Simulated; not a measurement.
# Collinear magnetic orders of Cu3Au (Auricupride)

Aim: find out whether Cu3Au (Auricupride) carries moments, and which collinear order costs least.

Method: PBEsol; plane-wave spin-polarised DFT, collinear, default PAW files, self-consistent single point.

Report form: the programs' logs are mostly left out.

## 1. The structure

It takes space group Pm-3m (No. 221, cubic). Conventional cell: a = 3.740 Å, b = 3.740 Å, c = 3.740 Å, α = 90.00°, β = 90.00°, γ = 90.00°. Nearest to Cu lie 4 Au at 2.64 Å and 8 Cu at 2.64 Å. Nearest to Au lie 12 Cu at 2.64 Å. Farther neighbours are not listed.

Structure file:

```cif
data_structure
_symmetry_space_group_name_H-M 'Pm-3m'
_symmetry_Int_Tables_number 221
_cell_length_a 3.7400
_cell_length_b 3.7400
_cell_length_c 3.7400
_cell_angle_alpha 90.000
_cell_angle_beta 90.000
_cell_angle_gamma 90.000
_cell_volume 52.31
loop_
_atom_site_label
_atom_site_type_symbol
_atom_site_symmetry_multiplicity
_atom_site_Wyckoff_symbol
_atom_site_fract_x
_atom_site_fract_y
_atom_site_fract_z
_atom_site_occupancy
Cu1 Cu 3 c 0.00000 0.50000 0.50000 1
Au1 Au 1 a 0.00000 0.00000 0.00000 1
```

## 2. Order 1, typed as ferro +++

The density is converged from the given moments; the state reached depends on that start.

All moments start parallel, the simplest order.

Input file input.yaml:

```yaml
crystal:
  lattice:
    - [3.74, 0.0, 0.0]
    - [0.0, 3.74, 0.0]
    - [0.0, 0.0, 3.74]
  atoms:
    - { symbol: Cu, position: [0.0, 0.5, 0.5], spin: 0.5 }
    - { symbol: Cu, position: [0.5, 0.0, 0.5], spin: 0.5 }
    - { symbol: Cu, position: [0.5, 0.5, 0.0], spin: 0.5 }
    - { symbol: Au, position: [0.0, 0.0, 0.0] }
magnetization:
  spin_polarized: true
kpoints:
  mp_grid: { grid: [10, 10, 10] }
hamiltonian:
  xc: pbesol
scf:
  occupations: { method: fermi_dirac, width: 0.1 }
  lower_state_search: "off"
checkpoint:
  write: ground.run
  compress: false
  write_wavefunctions: false
  write_every: 100000
```

Launch:

```
> dft run input.yaml --threads 4 --pin off --max-ram 8192MiB --backend cpu --events-out ev --progress --plain --runs-dir out
```

Run time: 1.8 s. Hardware: 4 threads of AMD EPYC 9R45, shared host; peak memory 0.53 GiB; 6.4 s of CPU time.

The site moment vanishes on all atoms.

The run ends non-magnetic by the rule used here (no moment over 0.15 μB; the largest is 0.000).

## 3. Run 2 (ferri ++−)

Now an order with opposed moments, at the same cutoff and smearing.

input.yaml, as its differences from that of step 2:

```diff
@@ -8,3 +8,3 @@
     - { symbol: Cu, position: [0.5, 0.0, 0.5], spin: 0.5 }
-    - { symbol: Cu, position: [0.5, 0.5, 0.0], spin: 0.5 }
+    - { symbol: Cu, position: [0.5, 0.5, 0.0], spin: -0.5 }
     - { symbol: Au, position: [0.0, 0.0, 0.0] }
```

Run time: 4.2 s. Hardware: 4 threads; peak memory 0.73 GiB.

The site moment vanishes on all atoms.

The run ends non-magnetic by the rule used here (no moment over 0.15 μB; the largest is 0.000).

## 4. Order 3, typed as antiferro q=(0,1/2,1/2) +−+−+−

Wavevectors q are in fractions of the reciprocal vectors of the first cell as typed.

The cell is doubled to 8 atoms to hold this order.

input.yaml, the sections that differ from step 3:

```yaml
crystal:
  lattice:
    - [3.74, 0.0, 0.0]
    - [0.0, 7.48, 0.0]
    - [0.0, 3.74, 3.74]
  atoms:
    - { symbol: Cu, position: [0.0, 0.0, 0.5], spin: 0.5 }
    - { symbol: Cu, position: [0.0, 0.5, 0.5], spin: -0.5 }
    - { symbol: Cu, position: [0.5, 0.75, 0.5], spin: 0.5 }
    - { symbol: Cu, position: [0.5, 0.25, 0.5], spin: -0.5 }
    - { symbol: Cu, position: [0.5, 0.25, 0.0], spin: 0.5 }
    - { symbol: Cu, position: [0.5, 0.75, 0.0], spin: -0.5 }
    - { symbol: Au, position: [0.0, 0.0, 0.0] }
    - { symbol: Au, position: [0.0, 0.5, 0.0] }
kpoints:
  mp_grid: { grid: [10, 5, 10] }
# magnetization, hamiltonian, scf, checkpoint: as in step 3
```

Run time: 13 s. Hardware: 4 threads; peak memory 1.4 GiB; 52 s of CPU time.

The site moment vanishes on all atoms.

The run ends non-magnetic by the rule used here (no moment over 0.15 μB; the largest is 0.000).

## 5. Start 4: antiferro q=(1/2,1/2,1/2) +−+−+−

A self-consistent run from these starting moments shows which magnetic state they lead to.

The cell is doubled to 8 atoms to hold this order.

This run holds the same structure in another cell (a 3.740 → 7.480 Å, b 7.480 → 5.289 Å, α 45.0 → 60.0°, β 90.0 → 45.0°, γ 90.0 → 45.0°).

input.yaml, the sections that differ from step 4:

```yaml
crystal:
  lattice:
    - [7.48, 0.0, 0.0]
    - [3.74, 3.74, 0.0]
    - [3.74, 0.0, 3.74]
  atoms:
    - { symbol: Cu, position: [0.5, 0.5, 0.5], spin: 0.5 }
    - { symbol: Cu, position: [0.0, 0.5, 0.5], spin: -0.5 }
    - { symbol: Cu, position: [0.0, 0.0, 0.5], spin: 0.5 }
    - { symbol: Cu, position: [0.5, 0.0, 0.5], spin: -0.5 }
    - { symbol: Cu, position: [0.0, 0.5, 0.0], spin: 0.5 }
    - { symbol: Cu, position: [0.5, 0.5, 0.0], spin: -0.5 }
    - { symbol: Au, position: [0.0, 0.0, 0.0] }
    - { symbol: Au, position: [0.5, 0.0, 0.0] }
kpoints:
  mp_grid: { grid: [5, 10, 10] }
# magnetization, hamiltonian, scf, checkpoint: as in step 4
```

It took 4.2 s on 4 threads; peak memory 1 GiB; 16 s of CPU time.

The run ends non-magnetic by the rule used here (no moment over 0.15 μB; the largest is 0.000).

## 6. Results

* lowest state found: non-magnetic
* starts that kept a moment: 0 of 4

**Reading.** None of the 4 starts keeps a moment, so these runs find no magnetism at this level; orders in larger cells may still exist. The runs' energies spread over 0.0015 meV an atom.

To bear in mind: Only free energies at a smearing of 0.1 eV are compared; with states at the Fermi level the differences shift at zero width. Only 1 distinct end states were reached, which is no proof of the ground state: further patterns and wavevectors are not in the ranking. The cell is a database entry; whether it is the phase that this substance takes at low temperature was not checked, so the results belong to this structure alone. The program's own search for lower states was off in the run that this rests on.

[Logs and program files are shortened in this print: banners, set-up blocks, solver, clock and traceback lines can be left out without a mark of their own.]

[Logs are printed without paths, hosts, clocks, repeated set-up lines and the standing remarks that a program may print on its own settings, such as how far it seeks lower states.]

[Hosts, paths, dates, database ids (printed as entryN), source tags and the programs' standing remarks are cut or masked in the printed files.]

[Where a cell is said to come from a database of computed structures, the database is the Materials Project.]
